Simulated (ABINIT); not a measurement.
## Beyond one shot: CsBr (Pm-3m)

Wanted: G0W0 and self-consistent gaps of CsBr (Pm-3m), with the cost of the cycles.

Calculated with ABINIT 10.8.3; PBE and many-body steps on it, plane waves.

The database entry behind the starting cell differs from later determinations by our own check (0.1 to 0.3 % short, probably kX units), so it need not match the best structure at ambient conditions.

## 1. Starting point

Symmetry: Pm-3m, No. 221, cubic system. The conventional cell has a = 4.286 Å, b = 4.286 Å, c = 4.286 Å, α = 90.00°, β = 90.00°, γ = 90.00°. Cs has 8 Br at 3.71 Å nearest. Nearest to Br lie 8 Cs at 3.71 Å. Farther neighbours and most contacts between anions are not listed.

The cell and positions come from the Crystallography Open Database and are kept as given unless a step says otherwise. Spin-orbit coupling is left out unless a step names it.

## 2. Empty states on the mesh, 2×2×2 mesh, 44 bands

This step: ABINIT 10.8.3; DFT, PBE, plane waves, norm-conserving pseudopotentials.

The sums over transitions need many empty states on a uniform mesh; this step solves for them.

run.abi reads:

```
acell 3*1.0 Angstrom
rprim 
  4.286000000000 0.000000000000 0.000000000000
  0.000000000000 4.286000000000 0.000000000000
  0.000000000000 0.000000000000 4.286000000000
ntypat 2
znucl 55 35
natom 2
typat 1 2
xred 
  0.000000000000 0.000000000000 0.000000000000
  0.500000000000 0.500000000000 0.500000000000
pp_dirpath "pseudos"
pseudos "Cs.upf, Br.upf"
ecut 19
ngkpt 2 2 2
nshiftk 1
shiftk 0 0 0
kptopt 1
chksymbreak 0
iscf -2
irdden 1
istwfk *1
nband 44
nbdbuf 4
tolwfr 1e-09
nstep 60
prtvol 0
indata_prefix "in"
outdata_prefix "out"
tmpdata_prefix "tmp"
```

The run is started by

```bash
$ OMP_NUM_THREADS=1 mpirun -n 4 abinit run.abi > log
```

Numbers of over 12 decimals in the logs are rounded to 6 here.

The program printed:

```text
.Version 10.8.3 of ABINIT. v10.8.2 released Aug 2026.

 Symmetries : space group Pm -3 m (#221); Bravais cP (primitive cubic)
[... echo of the input left out ...]
== DATASET  1 ==================================================================
-   mpi_nproc: 4, omp_nthreads: 1 (-1 if OMP is not activated)

--- !DatasetInfo
iteration_state: {dtset: 1, }
dimensions: {natom: 2, nkpt: 4, mband: 44, nsppol: 1, nspinor: 1, nspden: 1, mpw: 2176, }
cutoff_energies: {ecut:  19.0, pawecutdg:  -1.0, }
[...]
0.64044    0.66161    0.76590    0.78766    0.78766    0.78766    0.89083    0.89083
   0.89083    0.92852    0.92852    1.04271    1.05320    1.05320    1.06505    1.06505
   1.06505    1.12026    1.19653    1.19654
 prteigrs : prtvol=0 or 1, do not print more k-points.

== END DATASET(S) ==============================================================
================================================================================

 -outvars: echo values of variables after computation  --------
            nband          44
             nkpt           4
          spgroup         221
 [... the other variables as echoed above ...]

 Calculation completed.
```

It took 4.3 s on 4 MPI ranks of Arm Neoverse V1, shared host; peak memory 0.24 GiB; 17 s of CPU time.

This step gave:

```
gap                                                           : 4.527 eV
k of the valence top                                          : 0, 0, 0
k of the conduction bottom                                    : 0, 0, 0
least direct gap                                              : 4.527 eV
k points computed                                             : 4
lowest point of the top converged band, above the valence top : 25.78 eV
```

On this mesh the gap is 4.527 eV.

The density comes from a self-consistent run that is not shown.

## 3. Screening, 2×2×2 mesh, 40 bands, screening to 87.1 eV

The RPA dielectric matrix is built and inverted for each q.

This step: RPA screening on PBE, plane waves, norm-conserving pseudopotentials.

Changes to run.abi since step 2:

```diff
@@ -20,10 +20,11 @@
 chksymbreak 0
-iscf -2
-irdden 1
 istwfk *1
-nband 44
-nbdbuf 4
-tolwfr 1e-09
-nstep 60
-prtvol 0
+occopt 1
+irdwfk 1
+optdriver 3
+nband 40
+ecuteps 3.2
+inclvkb 2
+awtr 1
+symchi 1
 indata_prefix "in"
```

The program printed:

```text
.Version 10.8.3 of ABINIT. v10.8.2 released Aug 2026.

 Symmetries : space group Pm -3 m (#221); Bravais cP (primitive cubic)
[... echo of the input left out ...]
== DATASET  1 ==================================================================
-   mpi_nproc: 4, omp_nthreads: 1 (-1 if OMP is not activated)

--- !DatasetInfo
iteration_state: {dtset: 1, }
dimensions: {natom: 2, nkpt: 4, mband: 40, nsppol: 1, nspinor: 1, nspden: 1, mpw: 2176, }
cutoff_energies: {ecut:  19.0, pawecutdg:  -1.0, }
electrons: {nelect:   1.60000000E+01, charge:   0.00000000E+00, occopt:   1.00000000E+00, tsmear:   1.00000000E-02, }

 SCREENING: Calculation of the susceptibility and dielectric matrices

 Based on a program developped by R.W. Godby, V. Olevano, G. Onida, and L. Reining.
 Incorporated in ABINIT by V. Olevano, G.-M. Rignanese, and M. Torrent.
.Using double precision arithmetic ; gwpc =  8

[... cell and pseudopotentials left out ...]
--------------------------------------------------------------------------------

 ==== K-mesh for the wavefunctions ====
 Number of points in the irreducible wedge :     4
[... list of points left out ...]
 Together with 48 symmetry operations and time-reversal symmetry
 yields     8 points in the full Brillouin Zone.

 ==== Q-mesh for the screening function ====
 Number of points in the irreducible wedge :     4
[... list of points left out ...]
 Together with 48 symmetry operations and time-reversal symmetry
 yields     8 points in the full Brillouin Zone.

 setmesh: FFT mesh size selected  =    24x   24x   24
          total number of points  =        13824

 vcoul_init : cutoff-mode = AUXILIARY_FUNCTION
 q-points for optical limit:   1
     1)      0.000010    0.000020    0.000030

- screening: taking advantage of time-reversal symmetry
- Maximum band index for partially occupied states nbvw = 8
- Remaining bands to be divided among processors   nbcw = 32
- Number of bands treated by each node ~8

 Number of electrons calculated from density =   16.0000; Expected =   16.0000
 average of density, n =  0.030114
 r_s =    1.9940
 omega_plasma =   16.7394 [eV]

 calculating chi0 at frequencies [eV] :
  1    0.000000E+00    0.000000E+00
  2    0.000000E+00    1.673937E+01

--------------------------------------------------------------------------------
  q-point number  1        q = ( 0.000000, 0.000000, 0.000000) [r.l.u.]
--------------------------------------------------------------------------------
[... chi0 elements left out ...]
 For q-point:  0.000010 0.000020 0.000030
  dielectric constant =   3.4649
  dielectric constant without local fields =   4.0590

  Average fulfillment of the sum rule on Im[epsilon] for q-point    1 :     56.02  [%]
[... wings left out ...]
  q-point number  2        q = ( 0.500000, 0.000000, 0.000000) [r.l.u.]
--------------------------------------------------------------------------------
[... chi0 elements left out ...]
  Average fulfillment of the sum rule on Im[epsilon] for q-point    2 :     73.80  [%]

 [... 2 further q-points ...]
```

The job ended after 3.1 s (4 MPI ranks; peak memory 0.25 GiB).

Numbers from this step:

- ε∞ with local fields, on this mesh, along the program's q direction: 3.465
- the same without local fields: 4.059
- plasma frequency: 16.74 eV
- plane waves in the screening matrix: 147

Local fields lower ε∞ by 15 %. On a Γ-centred mesh this coarse the value itself is usually too large, while a short band sum pulls it down.

## 4. G0W0

The self-energy is evaluated for the states that the input lists, and the levels follow from it, in one-shot runs by the linearised quasiparticle equation.

This step: G0W0 on PBE, plane waves, norm-conserving pseudopotentials.

Changes to run.abi since step 3:

```diff
@@ -23,8 +23,15 @@
 irdwfk 1
-optdriver 3
+optdriver 4
 nband 40
+gwcalctyp 0
+ecutsigx 19
+symsigma 1
+nkptgw 1
+kptgw 
+  0.0000000000 0.0000000000 0.0000000000
+bdgw 
+  6 11
 ecuteps 3.2
-inclvkb 2
-awtr 1
-symchi 1
+irdscr 1
+ppmodel 1
 indata_prefix "in"
```

The program printed:

```text
.Version 10.8.3 of ABINIT. v10.8.2 released Aug 2026.

 Symmetries : space group Pm -3 m (#221); Bravais cP (primitive cubic)
[... echo of the input left out ...]
== DATASET  1 ==================================================================
-   mpi_nproc: 4, omp_nthreads: 1 (-1 if OMP is not activated)

--- !DatasetInfo
iteration_state: {dtset: 1, }
dimensions: {natom: 2, nkpt: 4, mband: 40, nsppol: 1, nspinor: 1, nspden: 1, mpw: 2176, }
cutoff_energies: {ecut:  19.0, pawecutdg:  -1.0, }
electrons: {nelect:   1.60000000E+01, charge:   0.00000000E+00, occopt:   1.00000000E+00, tsmear:   1.00000000E-02, }

 SIGMA: Calculation of the GW corrections

 Based on a program developped by R.W. Godby, V. Olevano, G. Onida, and L. Reining.
 Incorporated in ABINIT by V. Olevano, G.-M. Rignanese, and M. Torrent.
.Using double precision arithmetic ; gwpc =  8

[... cell and pseudopotentials left out ...]
--------------------------------------------------------------------------------

 ==== K-mesh for the wavefunctions ====
 Number of points in the irreducible wedge :     4
[... list of points left out ...]
 Together with 48 symmetry operations and time-reversal symmetry
 yields     8 points in the full Brillouin Zone.

 ==== Q-mesh for screening function ====
 Number of points in the irreducible wedge :     4
[... list of points left out ...]
 Together with 48 symmetry operations and time-reversal symmetry
 yields     8 points in the full Brillouin Zone.

 vcoul_init : cutoff-mode = AUXILIARY_FUNCTION
 q-points for optical limit:   1
     1)      0.000010    0.000020    0.000030
 setmesh: FFT mesh size selected  =    32x   32x   32
          total number of points  =        32768

 Number of electrons calculated from density =   16.0000; Expected =   16.0000
 average of density, n =  0.030114
 r_s =    1.9940
 omega_plasma =   16.7394 [eV]

 === KS Band Gaps ===
  >>>> For spin  1
   Minimum direct gap =   4.5267 [eV], located at k-point      :   0.0000  0.0000  0.0000
   Fundamental gap    =   4.5267 [eV], Top of valence bands at :   0.0000  0.0000  0.0000
                                       Bottom of conduction at :   0.0000  0.0000  0.0000
 SIGMA fundamental parameters:
 PLASMON POLE MODEL  1
 number of plane-waves for SigmaX                 2103
 number of plane-waves for SigmaC and W            147
 number of plane-waves for wavefunctions          2103
 number of bands                                    40
 number of independent spin polarizations            1
 number of spinorial components                      1
 number of k-points in IBZ                           4
 number of q-points in IBZ                           4
 number of symmetry operations                      48
 number of k-points in BZ                            8
 number of q-points in BZ                            8
 number of frequencies for dSigma/dE                 9
 frequency step for dSigma/dE [eV]                0.25
 number of omega for Sigma on real axis              0
 max omega for Sigma on real axis  [eV]           0.00
 zcut for avoiding poles [eV]                     0.10

 EPSILON^-1 parameters (SCR file):
 dimension of the eps^-1 matrix on file            147
 dimension of the eps^-1 matrix used               147
 number of plane-waves for wavefunctions          2103
 number of bands                                    40
 number of q-points in IBZ                           4
 number of frequencies                               2
 number of real frequencies                          1
 number of imag frequencies                          1

 matrix elements of self-energy operator (all in [eV])

 Perturbative Calculation

--- !SelfEnergy_ee
iteration_state: {dtset: 1, }
kpoint     : [   0.000,    0.000,    0.000, ]
spin       : 1
KS_gap     :    4.527
QP_gap     :    6.214
Delta_QP_KS:    1.687
data: !SigmaeeData |
     Band     E0 <VxcDFT>   SigX SigC(E0)      Z dSigC/dE  Sig(E)    E-E0       E
        6   1.366 -12.789 -16.375   2.695   0.819  -0.220 -13.519  -0.730   0.636
        7   1.366 -12.789 -16.375   2.695   0.819  -0.220 -13.519  -0.730   0.636
        8   1.366 -12.789 -16.375   2.695   0.819  -0.220 -13.519  -0.730   0.636
        9   5.892  -7.224  -3.143  -2.960   0.854  -0.172  -6.267   0.957   6.850
       10   6.295  -7.280  -3.266  -2.839   0.847  -0.180  -6.284   0.996   7.291
       11   6.295  -7.280  -3.266  -2.839   0.847  -0.180  -6.284   0.996   7.291

== END DATASET(S) ==============================================================
================================================================================

 -outvars: echo values of variables after computation  --------
           etotal      0.0000000000E+00
            nband          40
             nkpt           4
          spgroup         221
 [... the other variables as echoed above ...]

 Calculation completed.
```

Wall time 2.8 s (4 MPI ranks); peak memory 0.09 GiB; 11 s of CPU time.

Numbers from this step:

```
G0W0 gap on the points computed              : 6.214 eV
starting gap on the mesh                     : 4.527 eV
k of the valence top                         : 0, 0, 0
k of the conduction bottom                   : 0, 0, 0
Z at the valence top                         : 0.819
Z at the conduction bottom                   : 0.854
least direct G0W0 gap on the computed points : 6.214 eV
```

The gap on the mesh goes from 4.53 eV to 6.21 eV, a correction of +1.69 eV.

## 5. QSGW, cycle 1

This step: QSGW on PBE, plane waves, norm-conserving pseudopotentials.

Changes to run.abi since step 4:

```diff
@@ -25,10 +25,16 @@
 nband 40
-gwcalctyp 0
+gwcalctyp 28
 ecutsigx 19
-symsigma 1
-nkptgw 1
+symsigma 0
+nkptgw 4
 kptgw 
   0.0000000000 0.0000000000 0.0000000000
+  0.5000000000 0.0000000000 0.0000000000
+  0.5000000000 0.5000000000 0.0000000000
+  0.5000000000 0.5000000000 0.5000000000
 bdgw 
-  6 11
+  1 14
+  1 14
+  1 14
+  1 14
 ecuteps 3.2
```

The program printed:

```text
.Version 10.8.3 of ABINIT. v10.8.2 released Aug 2026.

 Symmetries : space group Pm -3 m (#221); Bravais cP (primitive cubic)
[... echo of the input left out ...]
== DATASET  1 ==================================================================
-   mpi_nproc: 4, omp_nthreads: 1 (-1 if OMP is not activated)

--- !DatasetInfo
iteration_state: {dtset: 1, }
dimensions: {natom: 2, nkpt: 4, mband: 40, nsppol: 1, nspinor: 1, nspden: 1, mpw: 2176, }
cutoff_energies: {ecut:  19.0, pawecutdg:  -1.0, }
electrons: {nelect:   1.60000000E+01, charge:   0.00000000E+00, occopt:   1.00000000E+00, tsmear:   1.00000000E-02, }

 SIGMA: Calculation of the GW corrections

 Based on a program developped by R.W. Godby, V. Olevano, G. Onida, and L. Reining.
 Incorporated in ABINIT by V. Olevano, G.-M. Rignanese, and M. Torrent.
.Using double precision arithmetic ; gwpc =  8

[... cell and pseudopotentials left out ...]
--------------------------------------------------------------------------------

 ==== K-mesh for the wavefunctions ====
 Number of points in the irreducible wedge :     4
[... list of points left out ...]
 Together with 48 symmetry operations and time-reversal symmetry
 yields     8 points in the full Brillouin Zone.

 ==== Q-mesh for screening function ====
 Number of points in the irreducible wedge :     4
[... list of points left out ...]
 Together with 48 symmetry operations and time-reversal symmetry
 yields     8 points in the full Brillouin Zone.

 vcoul_init : cutoff-mode = AUXILIARY_FUNCTION
 q-points for optical limit:   1
     1)      0.000010    0.000020    0.000030
 setmesh: FFT mesh size selected  =    32x   32x   32
          total number of points  =        32768

 Number of electrons calculated from density =   16.0000; Expected =   16.0000
[...]
kpoint     : [   0.500,    0.500,    0.000, ]
spin       : 1
KS_gap     :    5.285
QP_gap     :    7.386
Delta_QP_KS:    2.102
data: !SigmaeeData |
     Band     E_DFT   <VxcDFT>   E(N-1)  <Hhartree>   SigX  SigC[E(N-1)]    Z     dSigC/dE  Sig[E(N)]  DeltaE  E(N)_pert E(N)_diago
[...]
--- !SelfEnergy_ee
iteration_state: {dtset: 1, }
kpoint     : [   0.500,    0.500,    0.500, ]
spin       : 1
KS_gap     :    9.514
QP_gap     :   12.773
Delta_QP_KS:    3.259
data: !SigmaeeData |
     Band     E_DFT   <VxcDFT>   E(N-1)  <Hhartree>   SigX  SigC[E(N-1)]    Z     dSigC/dE  Sig[E(N)]  DeltaE  E(N)_pert E(N)_diago
[...]
13    10.531    -8.008    10.531    18.540    -3.530    -2.939     1.000     0.000    -6.469     1.539    12.071    12.077
       14    10.531    -8.008    10.531    18.540    -3.530    -2.941     1.000     0.000    -6.471     1.538    12.069    12.081

 New Fermi energy :        1.379987E-01 Ha ,    3.755135E+00 eV
 New Exchange energy :    -5.252553E+00 Ha ,   -1.429292E+02 eV

 === QP Band Gaps ===
  >>>> For spin  1
   Minimum direct gap =   6.5393 [eV], located at k-point      :   0.0000  0.0000  0.0000
   Fundamental gap    =   6.5393 [eV], Top of valence bands at :   0.0000  0.0000  0.0000
                                       Bottom of conduction at :   0.0000  0.0000  0.0000

 writing QP data on file : out_QPS

 Convergence of QP corrections
 >>>>> For spin  1 <<<<<
.  kptgw no:  1; Maximum DeltaE = (   2.037   0.000) for band index: 13
.  kptgw no:  2; Maximum DeltaE = (   1.934   0.013) for band index: 13
.  kptgw no:  3; Maximum DeltaE = (   1.628   0.000) for band index: 11
.  kptgw no:  4; Maximum DeltaE = (   2.057   0.000) for band index: 10

== END DATASET(S) ==============================================================
================================================================================

 -outvars: echo values of variables after computation  --------
           etotal      0.0000000000E+00
            nband          40
             nkpt           4
          spgroup         221
 [... the other variables as echoed above ...]

 Calculation completed.
```

It took 5.4 s on 4 MPI ranks; peak memory 0.41 GiB.

Numbers from this step:

```yaml
quasiparticle_gap_on_the_mesh: 6.54 eV
gap_of_the_density_functional_on_the_mesh: 4.527 eV
k_of_the_valence_top: 0, 0, 0
k_of_the_conduction_bottom: 0, 0, 0
z_at_the_valence_top: 1
z_at_the_conduction_bottom: 1
least_direct_quasiparticle_gap_on_the_computed_points: 6.54 eV
```

Against G0W0 in ABINIT (2×2×2 mesh, 40 bands, screening to 87.1 eV, Godby-Needs plasmon pole), the gap moves by +0.326 eV.

(Continued in part 2 of 2.)

[Paths, hosts, dates, memory and timing lines, banners, echoed tables and standing remarks are left out of the program output.]

[Logs are printed without paths, hosts, clocks, repeated set-up lines and the standing remarks that a program may print on its own settings, such as how far it seeks lower states.]

[Runs of the session that timed out or met a known fault of the program may be left out.]

[Hosts, paths, dates, database ids (printed as entryN), source tags and the programs' standing remarks are cut or masked in the printed files.]

[G0W0 gaps are taken among the corrected bands and points alone; a level outside them can change the order at an edge.]

[Where the unnamed code stands beside ABINIT at settings called matched, ABINIT's density can come from a denser mesh and the files from another edition; pairs whose starting gaps differed by over 0.03 eV were left out, so agreement reads better than it is.]
